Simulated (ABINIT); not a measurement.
# KMgF3 (Pm-3m): G0W0 in ABINIT against the wavefunction cutoff in GW

Aim: move the wavefunction cutoff in GW of a G0W0 run on KMgF3 (Pm-3m) over a wide range.

Method: PBE and many-body steps on it, plane waves, in ABINIT 10.8.3.

**1. Set-up**

The structure is cubic, space group Pm-3m (No. 221). Conventional cell: a = 3.986 Å, b = 3.986 Å, c = 3.986 Å, α = 90.00°, β = 90.00°, γ = 90.00°. K has 12 F at 2.82 Å nearest. Nearest to Mg lie 6 F at 1.99 Å. Nearest to F lie 2 Mg at 1.99 Å and 4 K at 2.82 Å. Farther neighbours and most contacts between anions are not listed.

The cell and positions come from the Crystallography Open Database and are kept as given unless a step says otherwise.

**2. Screening, 2×2×2 mesh, 46 bands, screening to 106.1 eV**

This step: ABINIT 10.8.3; RPA screening on PBE, plane waves, norm-conserving pseudopotentials.

The RPA dielectric matrix is built and inverted for each q.

Input file run.abi:

```
acell 3*1.0 Angstrom
rprim 
  3.985900000000 0.000000000000 0.000000000000
  0.000000000000 3.985900000000 0.000000000000
  0.000000000000 0.000000000000 3.985900000000
ntypat 3
znucl 19 12 9
natom 5
typat 1 2 3 3 3
xred 
  0.500000000000 0.500000000000 0.500000000000
  0.000000000000 0.000000000000 0.000000000000
  0.500000000000 0.000000000000 0.000000000000
  0.000000000000 0.500000000000 0.000000000000
  0.000000000000 0.000000000000 0.500000000000
pp_dirpath "pseudos"
pseudos "K.upf, Mg.upf, F.upf"
ecut 38
ngkpt 2 2 2
nshiftk 1
shiftk 0 0 0
kptopt 1
chksymbreak 0
istwfk *1
occopt 1
irdwfk 1
optdriver 3
nband 46
ecuteps 3.9
inclvkb 2
awtr 1
symchi 1
ecutwfn 11.4
indata_prefix "in"
outdata_prefix "out"
tmpdata_prefix "tmp"
```

The run is started by

```bash
OMP_NUM_THREADS=1 mpirun -n 4 abinit run.abi > log
```

What it wrote:

```text
.Version 10.8.3 of ABINIT. v10.8.2 released Aug 2026.

 Symmetries : space group Pm -3 m (#221); Bravais cP (primitive cubic)
[... echo of the input left out ...]
== DATASET  1 ==================================================================
-   mpi_nproc: 4, omp_nthreads: 1 (-1 if OMP is not activated)

--- !DatasetInfo
iteration_state: {dtset: 1, }
dimensions: {natom: 5, nkpt: 4, mband: 46, nsppol: 1, nspinor: 1, nspden: 1, mpw: 840, }
cutoff_energies: {ecut:  11.4, pawecutdg:  -1.0, }
electrons: {nelect:   4.00000000E+01, charge:   0.00000000E+00, occopt:   1.00000000E+00, tsmear:   1.00000000E-02, }

 SCREENING: Calculation of the susceptibility and dielectric matrices

 Based on a program developped by R.W. Godby, V. Olevano, G. Onida, and L. Reining.
 Incorporated in ABINIT by V. Olevano, G.-M. Rignanese, and M. Torrent.
.Using double precision arithmetic ; gwpc =  8

[... cell and pseudopotentials left out ...]
--------------------------------------------------------------------------------

 ==== K-mesh for the wavefunctions ====
 Number of points in the irreducible wedge :     4
[... list of points left out ...]
 Together with 48 symmetry operations and time-reversal symmetry
 yields     8 points in the full Brillouin Zone.

 ==== Q-mesh for the screening function ====
 Number of points in the irreducible wedge :     4
[... list of points left out ...]
 Together with 48 symmetry operations and time-reversal symmetry
 yields     8 points in the full Brillouin Zone.

 setmesh: FFT mesh size selected  =    18x   18x   18
          total number of points  =         5832

 vcoul_init : cutoff-mode = AUXILIARY_FUNCTION
 q-points for optical limit:   1
     1)      0.000010    0.000020    0.000030

- screening: taking advantage of time-reversal symmetry
- Maximum band index for partially occupied states nbvw = 20
- Remaining bands to be divided among processors   nbcw = 26
- Number of bands treated by each node ~6

 Number of electrons calculated from density =   39.2022; Expected =   40.0000
 average of density, n =  0.091735
 r_s =    1.3755
 omega_plasma =   29.2161 [eV]

 calculating chi0 at frequencies [eV] :
  1    0.000000E+00    0.000000E+00
  2    0.000000E+00    2.921614E+01

--------------------------------------------------------------------------------
  q-point number  1        q = ( 0.000000, 0.000000, 0.000000) [r.l.u.]
--------------------------------------------------------------------------------
[... chi0 elements left out ...]
 For q-point:  0.000010 0.000020 0.000030
  dielectric constant =   2.0664
  dielectric constant without local fields =   2.1999

  Average fulfillment of the sum rule on Im[epsilon] for q-point    1 :     21.46  [%]
[... wings left out ...]
  q-point number  2        q = ( 0.500000, 0.000000, 0.000000) [r.l.u.]
--------------------------------------------------------------------------------
[... chi0 elements left out ...]
  Average fulfillment of the sum rule on Im[epsilon] for q-point    2 :     29.76  [%]

 [... 2 further q-points ...]
```

Run time: 3.3 s. Hardware: 4 MPI ranks of Arm Neoverse V1, shared host; peak memory 0.28 GiB.

Numbers from this step:

```yaml
eps_infinity_with_local_fields_on_this_mesh_along_the_program_s_q_direction: 2.066
the_same_without_local_fields: 2.200
plasma_frequency: 29.22 eV
plane_waves_in_the_screening_matrix: 171
```

Local fields lower ε∞ by 6 %. On a Γ-centred mesh this coarse the value itself is usually too large, while a short band sum pulls it down.

**3. 11.4 Ha**

This step: G0W0 on PBE, plane waves, norm-conserving pseudopotentials.

Edit run.abi of step 2 so:

```diff
@@ -26,8 +26,17 @@
 irdwfk 1
-optdriver 3
+optdriver 4
 nband 46
+gwcalctyp 0
+ecutsigx 11.4
+symsigma 1
+nkptgw 2
+kptgw 
+  0.5000000000 0.5000000000 0.5000000000
+  0.0000000000 0.0000000000 0.0000000000
+bdgw 
+  18 23
+  18 23
 ecuteps 3.9
-inclvkb 2
-awtr 1
-symchi 1
+irdscr 1
+ppmodel 1
 ecutwfn 11.4
```

What it wrote:

```text
.Version 10.8.3 of ABINIT. v10.8.2 released Aug 2026.

 Symmetries : space group Pm -3 m (#221); Bravais cP (primitive cubic)
[... echo of the input left out ...]
== DATASET  1 ==================================================================
-   mpi_nproc: 4, omp_nthreads: 1 (-1 if OMP is not activated)

--- !DatasetInfo
iteration_state: {dtset: 1, }
dimensions: {natom: 5, nkpt: 4, mband: 46, nsppol: 1, nspinor: 1, nspden: 1, mpw: 840, }
cutoff_energies: {ecut:  11.4, pawecutdg:  -1.0, }
electrons: {nelect:   4.00000000E+01, charge:   0.00000000E+00, occopt:   1.00000000E+00, tsmear:   1.00000000E-02, }

 SIGMA: Calculation of the GW corrections

 Based on a program developped by R.W. Godby, V. Olevano, G. Onida, and L. Reining.
 Incorporated in ABINIT by V. Olevano, G.-M. Rignanese, and M. Torrent.
.Using double precision arithmetic ; gwpc =  8

[... cell and pseudopotentials left out ...]
--------------------------------------------------------------------------------

 ==== K-mesh for the wavefunctions ====
 Number of points in the irreducible wedge :     4
[... list of points left out ...]
 Together with 48 symmetry operations and time-reversal symmetry
 yields     8 points in the full Brillouin Zone.

 ==== Q-mesh for screening function ====
 Number of points in the irreducible wedge :     4
[... list of points left out ...]
 Together with 48 symmetry operations and time-reversal symmetry
 yields     8 points in the full Brillouin Zone.

 vcoul_init : cutoff-mode = AUXILIARY_FUNCTION
 q-points for optical limit:   1
     1)      0.000010    0.000020    0.000030
 setmesh: FFT mesh size selected  =    24x   24x   24
          total number of points  =        13824

 Number of electrons calculated from density =   39.2022; Expected =   40.0000
 average of density, n =  0.091735
 r_s =    1.3755
 omega_plasma =   29.2161 [eV]

 === KS Band Gaps ===
  >>>> For spin  1
   Minimum direct gap =   7.6793 [eV], located at k-point      :   0.0000  0.0000  0.0000
   Fundamental gap    =   7.3534 [eV], Top of valence bands at :   0.5000  0.5000  0.5000
                                       Bottom of conduction at :   0.0000  0.0000  0.0000
 SIGMA fundamental parameters:
 PLASMON POLE MODEL  1
 number of plane-waves for SigmaX                  751
 number of plane-waves for SigmaC and W            171
 number of plane-waves for wavefunctions           751
 number of bands                                    46
 number of independent spin polarizations            1
 number of spinorial components                      1
 number of k-points in IBZ                           4
 number of q-points in IBZ                           4
 number of symmetry operations                      48
 number of k-points in BZ                            8
 number of q-points in BZ                            8
 number of frequencies for dSigma/dE                 9
 frequency step for dSigma/dE [eV]                0.25
 number of omega for Sigma on real axis              0
 max omega for Sigma on real axis  [eV]           0.00
 zcut for avoiding poles [eV]                     0.10

 EPSILON^-1 parameters (SCR file):
 dimension of the eps^-1 matrix on file            171
 dimension of the eps^-1 matrix used               171
 number of plane-waves for wavefunctions           751
 number of bands                                    46
 number of q-points in IBZ                           4
 number of frequencies                               2
 number of real frequencies                          1
 number of imag frequencies                          1

 matrix elements of self-energy operator (all in [eV])

 Perturbative Calculation

--- !SelfEnergy_ee
iteration_state: {dtset: 1, }
kpoint     : [   0.500,    0.500,    0.500, ]
spin       : 1
KS_gap     :   10.483
QP_gap     :   14.950
Delta_QP_KS:    4.467
data: !SigmaeeData |
     Band     E0 <VxcDFT>   SigX SigC(E0)      Z dSigC/dE  Sig(E)    E-E0       E
       18   0.825 -21.778 -27.889   4.511   0.839  -0.192 -23.120  -1.342  -0.516
       19   0.825 -21.778 -27.889   4.511   0.839  -0.192 -23.120  -1.342  -0.516
       20   0.825 -21.778 -27.889   4.511   0.839  -0.192 -23.120  -1.342  -0.516
       21  11.308 -11.055  -5.281  -2.303   0.901  -0.110  -7.930   3.125  14.433
       22  11.308 -11.055  -5.281  -2.303   0.901  -0.110  -7.930   3.125  14.433
       23  11.308 -11.055  -5.281  -2.303   0.901  -0.110  -7.930   3.125  14.433

--- !SelfEnergy_ee
iteration_state: {dtset: 1, }
kpoint     : [   0.000,    0.000,    0.000, ]
spin       : 1
KS_gap     :    7.679
QP_gap     :   11.427
Delta_QP_KS:    3.748
data: !SigmaeeData |
     Band     E0 <VxcDFT>   SigX SigC(E0)      Z dSigC/dE  Sig(E)    E-E0       E
[...]
21   8.179 -10.532  -5.543  -2.436   0.900  -0.111  -8.234   2.298  10.476
       22  10.942 -10.055  -4.578  -2.261   0.903  -0.107  -7.150   2.906  13.847
       23  10.942 -10.055  -4.578  -2.261   0.903  -0.107  -7.150   2.906  13.847

== END DATASET(S) ==============================================================
================================================================================

 -outvars: echo values of variables after computation  --------
           etotal      0.0000000000E+00
            nband          46
             nkpt           4
          spgroup         221
 [... the other variables as echoed above ...]

 Calculation completed.
```

Elapsed: 3.5 s, on 4 MPI ranks; peak memory 0.3 GiB; 14 s of CPU time.

This step gave:

* G0W0 gap on the points computed: 10.99 eV
* starting gap on the mesh: 7.353 eV
* k of the valence top: 0.5, 0.5, 0.5
* k of the conduction bottom: 0, 0, 0
* Z at the valence top: 0.839
* Z at the conduction bottom: 0.9
* least direct G0W0 gap on the computed points: 11.43 eV

**4. Screening, 2×2×2 mesh, 46 bands, screening to 106.1 eV**

This step: RPA screening on PBE, plane waves, norm-conserving pseudopotentials.

Edit run.abi of step 3 so:

```diff
@@ -26,18 +26,9 @@
 irdwfk 1
-optdriver 4
+optdriver 3
 nband 46
-gwcalctyp 0
-ecutsigx 11.4
-symsigma 1
-nkptgw 2
-kptgw 
-  0.5000000000 0.5000000000 0.5000000000
-  0.0000000000 0.0000000000 0.0000000000
-bdgw 
-  18 23
-  18 23
 ecuteps 3.9
-irdscr 1
-ppmodel 1
-ecutwfn 11.4
+inclvkb 2
+awtr 1
+symchi 1
+ecutwfn 19
 indata_prefix "in"
```

What it wrote:

```text
.Version 10.8.3 of ABINIT. v10.8.2 released Aug 2026.

 Symmetries : space group Pm -3 m (#221); Bravais cP (primitive cubic)
[... echo of the input left out ...]
== DATASET  1 ==================================================================
-   mpi_nproc: 4, omp_nthreads: 1 (-1 if OMP is not activated)

--- !DatasetInfo
iteration_state: {dtset: 1, }
dimensions: {natom: 5, nkpt: 4, mband: 46, nsppol: 1, nspinor: 1, nspden: 1, mpw: 1743, }
cutoff_energies: {ecut:  19.0, pawecutdg:  -1.0, }
electrons: {nelect:   4.00000000E+01, charge:   0.00000000E+00, occopt:   1.00000000E+00, tsmear:   1.00000000E-02, }

 SCREENING: Calculation of the susceptibility and dielectric matrices

 Based on a program developped by R.W. Godby, V. Olevano, G. Onida, and L. Reining.
 Incorporated in ABINIT by V. Olevano, G.-M. Rignanese, and M. Torrent.
.Using double precision arithmetic ; gwpc =  8

[... cell and pseudopotentials left out ...]
--------------------------------------------------------------------------------

 ==== K-mesh for the wavefunctions ====
 Number of points in the irreducible wedge :     4
[... list of points left out ...]
 Together with 48 symmetry operations and time-reversal symmetry
 yields     8 points in the full Brillouin Zone.

 ==== Q-mesh for the screening function ====
 Number of points in the irreducible wedge :     4
[... list of points left out ...]
 Together with 48 symmetry operations and time-reversal symmetry
 yields     8 points in the full Brillouin Zone.

 setmesh: FFT mesh size selected  =    24x   24x   24
          total number of points  =        13824

 vcoul_init : cutoff-mode = AUXILIARY_FUNCTION
 q-points for optical limit:   1
     1)      0.000010    0.000020    0.000030

- screening: taking advantage of time-reversal symmetry
- Maximum band index for partially occupied states nbvw = 20
- Remaining bands to be divided among processors   nbcw = 26
- Number of bands treated by each node ~6

 Number of electrons calculated from density =   39.9158; Expected =   40.0000
 average of density, n =  0.093405
 r_s =    1.3672
 omega_plasma =   29.4809 [eV]

 calculating chi0 at frequencies [eV] :
  1    0.000000E+00    0.000000E+00
  2    0.000000E+00    2.948087E+01

--------------------------------------------------------------------------------
  q-point number  1        q = ( 0.000000, 0.000000, 0.000000) [r.l.u.]
--------------------------------------------------------------------------------
[... chi0 elements left out ...]
 For q-point:  0.000010 0.000020 0.000030
  dielectric constant =   1.9957
  dielectric constant without local fields =   2.1196

  Average fulfillment of the sum rule on Im[epsilon] for q-point    1 :     21.66  [%]
[... wings left out ...]
  q-point number  2        q = ( 0.500000, 0.000000, 0.000000) [r.l.u.]
--------------------------------------------------------------------------------
[... chi0 elements left out ...]
  Average fulfillment of the sum rule on Im[epsilon] for q-point    2 :     29.72  [%]

 [... 2 further q-points ...]
```

Wall time 3.9 s (4 MPI ranks); peak memory 0.36 GiB.

Numbers from this step:

```
ε∞ with local fields, on this mesh, along the program's q direction : 1.996
the same without local fields                                       : 2.120
plasma frequency                                                    : 29.48 eV
plane waves in the screening matrix                                 : 171
```

**5. 19 Ha**

The self-energy is evaluated for the states that the input lists, and the levels follow from it, in one-shot runs by the linearised quasiparticle equation.

This step: G0W0 on PBE, plane waves, norm-conserving pseudopotentials.

Edit run.abi of step 4 so:

```diff
@@ -26,8 +26,17 @@
 irdwfk 1
-optdriver 3
+optdriver 4
 nband 46
+gwcalctyp 0
+ecutsigx 19
+symsigma 1
+nkptgw 2
+kptgw 
+  0.5000000000 0.5000000000 0.5000000000
+  0.0000000000 0.0000000000 0.0000000000
+bdgw 
+  18 23
+  18 23
 ecuteps 3.9
-inclvkb 2
-awtr 1
-symchi 1
+irdscr 1
+ppmodel 1
 ecutwfn 19
```

What it wrote:

```text
.Version 10.8.3 of ABINIT. v10.8.2 released Aug 2026.

 Symmetries : space group Pm -3 m (#221); Bravais cP (primitive cubic)
[... echo of the input left out ...]
== DATASET  1 ==================================================================
-   mpi_nproc: 4, omp_nthreads: 1 (-1 if OMP is not activated)

--- !DatasetInfo
iteration_state: {dtset: 1, }
dimensions: {natom: 5, nkpt: 4, mband: 46, nsppol: 1, nspinor: 1, nspden: 1, mpw: 1743, }
cutoff_energies: {ecut:  19.0, pawecutdg:  -1.0, }
electrons: {nelect:   4.00000000E+01, charge:   0.00000000E+00, occopt:   1.00000000E+00, tsmear:   1.00000000E-02, }

 SIGMA: Calculation of the GW corrections

 Based on a program developped by R.W. Godby, V. Olevano, G. Onida, and L. Reining.
 Incorporated in ABINIT by V. Olevano, G.-M. Rignanese, and M. Torrent.
.Using double precision arithmetic ; gwpc =  8

[... cell and pseudopotentials left out ...]
--------------------------------------------------------------------------------

 ==== K-mesh for the wavefunctions ====
 Number of points in the irreducible wedge :     4
[... list of points left out ...]
 Together with 48 symmetry operations and time-reversal symmetry
 yields     8 points in the full Brillouin Zone.

 ==== Q-mesh for screening function ====
 Number of points in the irreducible wedge :     4
[... list of points left out ...]
 Together with 48 symmetry operations and time-reversal symmetry
 yields     8 points in the full Brillouin Zone.

 vcoul_init : cutoff-mode = AUXILIARY_FUNCTION
 q-points for optical limit:   1
     1)      0.000010    0.000020    0.000030
 setmesh: FFT mesh size selected  =    30x   30x   30
          total number of points  =        27000

 Number of electrons calculated from density =   39.9158; Expected =   40.0000
[...]
number of omega for Sigma on real axis              0
 max omega for Sigma on real axis  [eV]           0.00
 zcut for avoiding poles [eV]                     0.10

 EPSILON^-1 parameters (SCR file):
 dimension of the eps^-1 matrix on file            171
 dimension of the eps^-1 matrix used               171
 number of plane-waves for wavefunctions          1743
 number of bands                                    46
 number of q-points in IBZ                           4
 number of frequencies                               2
 number of real frequencies                          1
 number of imag frequencies                          1

 matrix elements of self-energy operator (all in [eV])

 Perturbative Calculation

--- !SelfEnergy_ee
iteration_state: {dtset: 1, }
kpoint     : [   0.500,    0.500,    0.500, ]
spin       : 1
KS_gap     :   10.483
QP_gap     :   15.389
Delta_QP_KS:    4.906
data: !SigmaeeData |
     Band     E0 <VxcDFT>   SigX SigC(E0)      Z dSigC/dE  Sig(E)    E-E0       E
       18   0.825 -22.862 -29.977   4.956   0.828  -0.208 -24.649  -1.788  -0.963
       19   0.825 -22.862 -29.977   4.956   0.828  -0.208 -24.649  -1.788  -0.963
       20   0.825 -22.862 -29.977   4.956   0.828  -0.208 -24.649  -1.788  -0.963
[...]
--- !SelfEnergy_ee
iteration_state: {dtset: 1, }
kpoint     : [   0.000,    0.000,    0.000, ]
spin       : 1
KS_gap     :    7.679
QP_gap     :   11.669
Delta_QP_KS:    3.989
data: !SigmaeeData |
     Band     E0 <VxcDFT>   SigX SigC(E0)      Z dSigC/dE  Sig(E)    E-E0       E
[...]
22  10.942 -10.142  -4.672  -2.248   0.903  -0.107  -7.231   2.911  13.853
       23  10.942 -10.142  -4.672  -2.248   0.903  -0.107  -7.231   2.911  13.853

== END DATASET(S) ==============================================================
================================================================================

 -outvars: echo values of variables after computation  --------
           etotal      0.0000000000E+00
            nband          46
             nkpt           4
          spgroup         221
 [... the other variables as echoed above ...]

 Calculation completed.
```

Elapsed: 3.7 s, on 4 MPI ranks; peak memory 0.36 GiB; 14 s of CPU time.

Numbers from this step:

| Property | Result |
| --- | --- |
| G0W0 gap on the points computed | 11.31 eV |
| starting gap on the mesh | 7.353 eV |
| k of the valence top | 0.5, 0.5, 0.5 |
| k of the conduction bottom | 0, 0, 0 |
| Z at the valence top | 0.828 |
| Z at the conduction bottom | 0.9 |
| least direct G0W0 gap on the computed points | 11.67 eV |

The gap on the mesh goes from 7.35 eV to 11.31 eV, a correction of +3.96 eV.

(Part 1 of 2 ends here.)

[Paths, hosts, dates, memory and timing lines, banners, echoed tables and standing remarks are left out of the program output.]

[Logs are printed without paths, hosts, clocks, repeated set-up lines and the standing remarks that a program may print on its own settings, such as how far it seeks lower states.]

[Runs of the session that timed out or met a known fault of the program may be left out.]

[Hosts, paths, dates, database ids (printed as entryN), source tags and the programs' standing remarks are cut or masked in the printed files.]

[G0W0 gaps are taken among the corrected bands and points alone; a level outside them can change the order at an edge.]

[Where the unnamed code stands beside ABINIT at settings called matched, ABINIT's density can come from a denser mesh and the files from another edition; pairs whose starting gaps differed by over 0.03 eV were left out, so agreement reads better than it is.]
